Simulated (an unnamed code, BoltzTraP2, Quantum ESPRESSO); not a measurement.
# AlP: band edges in two programs

Aim: do two plane-wave programs agree on the gap, masses and deformation potentials of AlP?

Method: DFT LDA, scalar-relativistic, plane waves, GBRV ultrasoft pseudopotentials, in the first sound run; inputs show where later runs differ, in Quantum ESPRESSO 7.5 and the unnamed code.

The database entry behind the starting cell differs from later determinations by our own check (0.1 to 0.3 % short, probably kX units), so it need not match the best structure at ambient conditions.

**1. Starting point**

Symmetry: F-43m, No. 216, cubic system. Conventional cell: a = 5.451 Å, b = 5.451 Å, c = 5.451 Å, α = 90.00°, β = 90.00°, γ = 90.00°. Nearest to Al lie 4 P at 2.36 Å. P has 4 Al at 2.36 Å nearest. Farther neighbours are not listed.

**2. Ground state, Quantum ESPRESSO**

The self-consistent density of the unstrained cell, on which its band runs build.

File scf.in:

```
&control
   calculation = 'scf'
   prefix = 'x'
   outdir = './tmp'
   pseudo_dir = './pseudo'
   tprnfor = .true.
   tstress = .true.
/
&system
   ibrav = 0
   nat = 2
   ntyp = 2
   ecutwfc = 40.0
   ecutrho = 240.0
   occupations = 'fixed'
   nbnd = 6
/
&electrons
   conv_thr = 1.0d-12
   mixing_beta = 0.7
   electron_maxstep = 100
/
ATOMIC_SPECIES
 Al     26.9815  Al.upf
 P      30.9738  P.upf
CELL_PARAMETERS angstrom
     0.000000000    2.725500000    2.725500000
     2.725500000    0.000000000    2.725500000
     2.725500000    2.725500000    0.000000000
ATOMIC_POSITIONS crystal
 Al     0.000000000   0.000000000   0.000000000
 P      0.250000000   0.250000000   0.250000000
K_POINTS automatic
 8 8 8 0 0 0
```

On the command line:

```console
$ OMP_NUM_THREADS=1 mpirun -n 4 pw.x -nk 4 -in scf.in > scf.out
```

The log of the run:

```text
Program PWSCF v.7.5

     This program is part of the open-source Quantum ESPRESSO suite
     for quantum simulation of materials; please cite
         "P. Giannozzi et al., J. Phys.:Condens. Matter 21 395502 (2009);
         "P. Giannozzi et al., J. Phys.:Condens. Matter 29 465901 (2017);
         "P. Giannozzi et al., J. Chem. Phys. 152 154105 (2020);
     in publications or presentations arising from this work. More details at

     Message from routine setup:
     using ibrav=0 with symmetry is DISCOURAGED, use correct ibrav instead

     G-vector sticks info
     --------------------
     sticks:   dense  smooth     PW     G-vecs:    dense   smooth      PW
     Sum         871     583    187                17153     9377    1639

     Using Slab Decomposition

     bravais-lattice index     =            0
     lattice parameter (alat)  =       7.2838  a.u.
     unit-cell volume          =     273.2531 (a.u.)^3
     number of atoms/cell      =            2
     number of atomic types    =            2
     number of electrons       =         8.00
     number of Kohn-Sham states=            6
     kinetic-energy cutoff     =      40.0000  Ry
     charge density cutoff     =     240.0000  Ry
     scf convergence threshold =      1.0E-12
     mixing beta               =       0.7000
     number of iterations used =            8  plain     mixing
     Exchange-correlation=  SLA  PZ   NOGX NOGC
                           (   1   1   0   0   0   0   0)

     celldm(1)=   7.283834  celldm(2)=   0.000000  celldm(3)=   0.000000
     celldm(4)=   0.000000  celldm(5)=   0.000000  celldm(6)=   0.000000

     crystal axes: (cart. coord. in units of alat)
               a(1) = (   0.000000   0.707107   0.707107 )
               a(2) = (   0.707107   0.000000   0.707107 )
               a(3) = (   0.707107   0.707107   0.000000 )

     reciprocal axes: (cart. coord. in units 2 pi/alat)
               b(1) = ( -0.707107  0.707107  0.707107 )
               b(2) = (  0.707107 -0.707107  0.707107 )
               b(3) = (  0.707107  0.707107 -0.707107 )

     PseudoPot. # 1 for Al read from file:
     ./pseudo/Al.upf
     Pseudo is Ultrasoft + core correction, Zval =  3.0
     Using radial grid of  893 points,  3 beta functions with:
                l(1) =   0
                l(2) =   1
                l(3) =   2
     Q(r) pseudized with  8 coefficients,  rinner =    0.900   0.900   0.900
                                                       0.900   0.900

     PseudoPot. # 2 for P  read from file:
     ./pseudo/P.upf
     Pseudo is Ultrasoft + core correction, Zval =  5.0
     Using radial grid of  903 points,  6 beta functions with:
                l(1) =   0
                l(2) =   0
                l(3) =   1
                l(4) =   1
                l(5) =   2
                l(6) =   2
     Q(r) pseudized with  8 coefficients,  rinner =    1.300   1.300   1.300
                                                       1.300   1.300

     atomic species   valence    mass     pseudopotential
     Al                3.00    26.98150     Al( 1.00)
     P                 5.00    30.97380     P ( 1.00)

     24 Sym. Ops. (no inversion) found

   Cartesian axes

     site n.     atom                  positions (alat units)
         1        Al     tau(   1) = (   0.0000000   0.0000000   0.0000000  )
         2        P      tau(   2) = (   0.3535534   0.3535534   0.3535534  )

     number of k points=    29
                       cart. coord. in units 2pi/alat
        k(    1) = (   0.0000000   0.0000000   0.0000000), wk =   0.0039062
        k(    2) = (   0.0883883   0.0883883  -0.0883883), wk =   0.0312500
        k(    3) = (   0.1767767   0.1767767  -0.1767767), wk =   0.0312500
        k(    4) = (   0.2651650   0.2651650  -0.2651650), wk =   0.0312500
        k(    5) = (  -0.3535534  -0.3535534   0.3535534), wk =   0.0156250
        k(    6) = (   0.1767767   0.0000000   0.0000000), wk =   0.0234375
        k(    7) = (   0.2651650   0.0883883  -0.0883883), wk =   0.0937500
        k(    8) = (   0.3535534   0.1767767  -0.1767767), wk =   0.0937500
        k(    9) = (  -0.2651650  -0.4419417   0.4419417), wk =   0.0937500
        k(   10) = (  -0.1767767  -0.3535534   0.3535534), wk =   0.0937500
        k(   11) = (  -0.0883883  -0.2651650   0.2651650), wk =   0.0937500
        k(   12) = (   0.0000000  -0.1767767   0.1767767), wk =   0.0468750
        k(   13) = (   0.3535534   0.0000000   0.0000000), wk =   0.0234375
        k(   14) = (   0.4419417   0.0883883  -0.0883883), wk =   0.0937500
        k(   15) = (  -0.1767767  -0.5303301   0.5303301), wk =   0.0937500
        k(   16) = (  -0.0883883  -0.4419417   0.4419417), wk =   0.0937500
[...]
k(   22) = (   0.3535534   0.1767767   0.0000000), wk =   0.0937500
        k(   23) = (  -0.2651650  -0.4419417   0.6187184), wk =   0.1875000
        k(   24) = (  -0.1767767  -0.3535534   0.5303301), wk =   0.0937500
        k(   25) = (  -0.1767767  -0.5303301   0.7071068), wk =   0.0937500
        k(   26) = (  -0.0883883  -0.4419417   0.6187184), wk =   0.1875000
        k(   27) = (   0.0000000  -0.3535534   0.5303301), wk =   0.0937500
        k(   28) = (  -0.7071068   0.1767767  -0.0000000), wk =   0.0468750
        k(   29) = (  -0.7071068   0.3535534   0.0000000), wk =   0.0234375

     Dense  grid:    17153 G-vectors     FFT dimensions: (  36,  36,  36)

     Smooth grid:     9377 G-vectors     FFT dimensions: (  30,  30,  30)

     Initial potential from superposition of free atoms

     starting charge       7.9977, renormalised to       8.0000
     Starting wfcs are    8 randomized atomic wfcs

     per-process dynamical memory:    17.4 Mb

     Self-consistent Calculation

     iteration #  1     ecut=    40.00 Ry     beta= 0.70
     Davidson diagonalization with overlap
     ethr =  1.00E-02,  avg # of iterations =  3.3

     total energy              =     -22.27082522 Ry
     estimated scf accuracy    <       0.09289590 Ry

     iteration #  2     ecut=    40.00 Ry     beta= 0.70
     Davidson diagonalization with overlap
     ethr =  1.16E-03,  avg # of iterations =  2.1

     total energy              =     -22.29061318 Ry
     estimated scf accuracy    <       0.01510565 Ry

     iteration #  3     ecut=    40.00 Ry     beta= 0.70
     Davidson diagonalization with overlap
     ethr =  1.89E-04,  avg # of iterations =  2.5

     total energy              =     -22.29319424 Ry
     estimated scf accuracy    <       0.00042955 Ry

     iteration #  4     ecut=    40.00 Ry     beta= 0.70
     Davidson diagonalization with overlap
     ethr =  5.37E-06,  avg # of iterations =  5.9

     total energy              =     -22.29322624 Ry
     estimated scf accuracy    <       0.00004369 Ry

     iteration #  5     ecut=    40.00 Ry     beta= 0.70
     Davidson diagonalization with overlap
     ethr =  5.46E-07,  avg # of iterations =  4.1

     total energy              =     -22.29324514 Ry
     estimated scf accuracy    <       0.00000109 Ry

     iteration #  6     ecut=    40.00 Ry     beta= 0.70
     Davidson diagonalization with overlap
     ethr =  1.36E-08,  avg # of iterations =  5.0

     total energy              =     -22.29324853 Ry
     estimated scf accuracy    <       0.00000002 Ry

     iteration #  7     ecut=    40.00 Ry     beta= 0.70
     Davidson diagonalization with overlap
     ethr =  2.73E-10,  avg # of iterations =  4.5

     total energy              =     -22.29324856 Ry
     estimated scf accuracy    <          4.6E-10 Ry

     iteration #  8     ecut=    40.00 Ry     beta= 0.70
     Davidson diagonalization with overlap
     ethr =  5.70E-12,  avg # of iterations =  5.3

     total energy              =     -22.29324856 Ry
     estimated scf accuracy    <          1.2E-10 Ry

     iteration #  9     ecut=    40.00 Ry     beta= 0.70
     Davidson diagonalization with overlap
     ethr =  1.50E-12,  avg # of iterations =  2.1

     total energy              =     -22.29324856 Ry
     estimated scf accuracy    <          6.8E-12 Ry

     iteration # 10     ecut=    40.00 Ry     beta= 0.70
     Davidson diagonalization with overlap
     ethr =  1.00E-13,  avg # of iterations =  3.5

     End of self-consistent calculation

          k = 0.0000 0.0000 0.0000 (  1211 PWs)   bands (ev):

    -6.6916   4.8770   4.8770   4.8770   7.9882   9.3297

          k = 0.0884 0.0884-0.0884 (  1185 PWs)   bands (ev):

    -6.5170   3.6193   4.7239   4.7239   8.4254   9.6161

          k = 0.1768 0.1768-0.1768 (  1176 PWs)   bands (ev):

    -6.0246   1.6410   4.4218   4.4218   8.0448   9.9266

          k = 0.2652 0.2652-0.2652 (  1167 PWs)   bands (ev):

    -5.3588  -0.0256   4.1815   4.1815   7.6661   9.7419

          k =-0.3536-0.3536 0.3536 (  1170 PWs)   bands (ev):

    -4.9778  -0.7525   4.0946   4.0946   7.5302   9.5999

          k = 0.1768 0.0000 0.0000 (  1179 PWs)   bands (ev):

    -6.4585   3.7340   4.3904   4.3904   8.6966   9.1121

          k = 0.2652 0.0884-0.0884 (  1170 PWs)   bands (ev):

    -6.0696   2.2092   4.0137   4.0807   8.4723   9.5230

          k = 0.3536 0.1768-0.1768 (  1174 PWs)   bands (ev):

    -5.4452   0.5241   3.6260   3.8009   8.2485   9.6530

          k =-0.2652-0.4419 0.4419 (  1168 PWs)   bands (ev):

    -4.9098  -0.5371   3.2486   3.8192   8.1519   9.4548

          k =-0.1768-0.3536 0.3536 (  1160 PWs)   bands (ev):

    -5.0441  -0.2912   3.0956   4.0530   8.3147   9.5619

          k =-0.0884-0.2652 0.2652 (  1167 PWs)   bands (ev):

    -5.6710   1.0514   3.2463   4.4175   8.6795   9.8887

          k = 0.0000-0.1768 0.1768 (  1169 PWs)   bands (ev):

    -6.2350   2.6445   3.8358   4.7282   8.9831   9.4702

          k = 0.3536 0.0000 0.0000 (  1174 PWs)   bands (ev):

    -5.7953   1.9374   3.5558   3.5558   7.5961   8.8332

          k = 0.4419 0.0884-0.0884 (  1168 PWs)   bands (ev):

    -5.2664   0.8413   2.9335   3.2881   7.4972   8.7379

          k =-0.1768-0.5303 0.5303 (  1168 PWs)   bands (ev):

    -4.7112  -0.1069   2.1479   3.2917   7.5338  10.0703

          k =-0.0884-0.4419 0.4419 (  1164 PWs)   bands (ev):

    -4.6226  -0.2149   1.7089   3.5619   7.8680  10.9039

          k = 0.0000-0.3536 0.3536 (  1171 PWs)   bands (ev):

[...]
k = 0.5303-0.0000 0.0000 (  1162 PWs)   bands (ev):

[...]
k =-0.0884-0.6187 0.6187 (  1166 PWs)   bands (ev):

[...]
k = 0.0000-0.5303 0.5303 (  1154 PWs)   bands (ev):

[...]
k =-0.7071 0.0000 0.0000 (  1162 PWs)   bands (ev):

[...]
k = 0.3536 0.1768 0.0000 (  1169 PWs)   bands (ev):

[...]
k =-0.2652-0.4419 0.6187 (  1162 PWs)   bands (ev):

[...]
k =-0.1768-0.3536 0.5303 (  1164 PWs)   bands (ev):

[...]
k =-0.1768-0.5303 0.7071 (  1171 PWs)   bands (ev):

    -4.7612   0.2002   2.3106   2.8343   7.7543   8.6578

          k =-0.0884-0.4419 0.6187 (  1169 PWs)   bands (ev):

    -4.3924  -0.1579   1.6135   2.6618   8.1498  10.0110

          k = 0.0000-0.3536 0.5303 (  1166 PWs)   bands (ev):

    -4.5202  -0.0208   1.4569   2.9941   8.6156  10.3859

          k =-0.7071 0.1768-0.0000 (  1160 PWs)   bands (ev):

    -4.2749  -0.3509   2.1640   2.3069   7.4110   8.3308

          k =-0.7071 0.3536 0.0000 (  1176 PWs)   bands (ev):

    -4.2480  -0.1234   1.6305   1.9836   9.1053  10.7020

     highest occupied, lowest unoccupied level (ev):     4.8770    6.3113

!    total energy              =     -22.29324856 Ry
     estimated scf accuracy    <          2.5E-13 Ry

     The total energy is the sum of the following terms:
     one-electron contribution =       3.52295886 Ry
     hartree contribution      =       1.83292016 Ry
     xc contribution           =     -10.18041705 Ry
     ewald contribution        =     -17.46871052 Ry

     convergence has been achieved in  10 iterations

     Forces acting on atoms (cartesian axes, Ry/au):

     atom    1 type  1   force =     0.00000000    0.00000000    0.00000000
     atom    2 type  2   force =    -0.00000000   -0.00000000    0.00000000

     Total force =     0.000000     Total SCF correction =     0.000000

     Computing stress (Cartesian axis) and pressure

          total   stress  (Ry/bohr**3)                   (kbar)     P=       -9.02
  -0.00006130   0.00000000  -0.00000000           -9.02        0.00       -0.00
   0.00000000  -0.00006130   0.00000000            0.00       -9.02        0.00
   0.00000000   0.00000000  -0.00006130            0.00        0.00       -9.02

     Writing all to output data dir ./tmp/x.save/ :
     XML data file, charge density, pseudopotentials, collected wavefunctions

   JOB DONE.
```

It took 2.3 s on 4 MPI ranks of Arm Neoverse V2, shared host; peak memory 0.08 GiB.

Numbers from this step:

| Property | Result |
| --- | --- |
| free energy | -303.3151 eV |
| energy per atom | -151.6575 eV |
| volume per atom | 20.25 Å³ |
| pressure | -0.9020 GPa |
| gap on the ground-state mesh | 1.434 eV |

At this level the gap is 1.43 eV on the k-mesh of the self-consistent run, which can miss the band edges.

(Part 1 of 4 ends here.)

[Launcher and loader lines and one remark on files are left out of these logs.]

[Logs are printed without paths, hosts, clocks, repeated set-up lines and the standing remarks that a program may print on its own settings, such as how far it seeks lower states.]

[Hosts, paths, dates, database ids (printed as entryN), source tags and the programs' standing remarks are cut or masked in the printed files.]
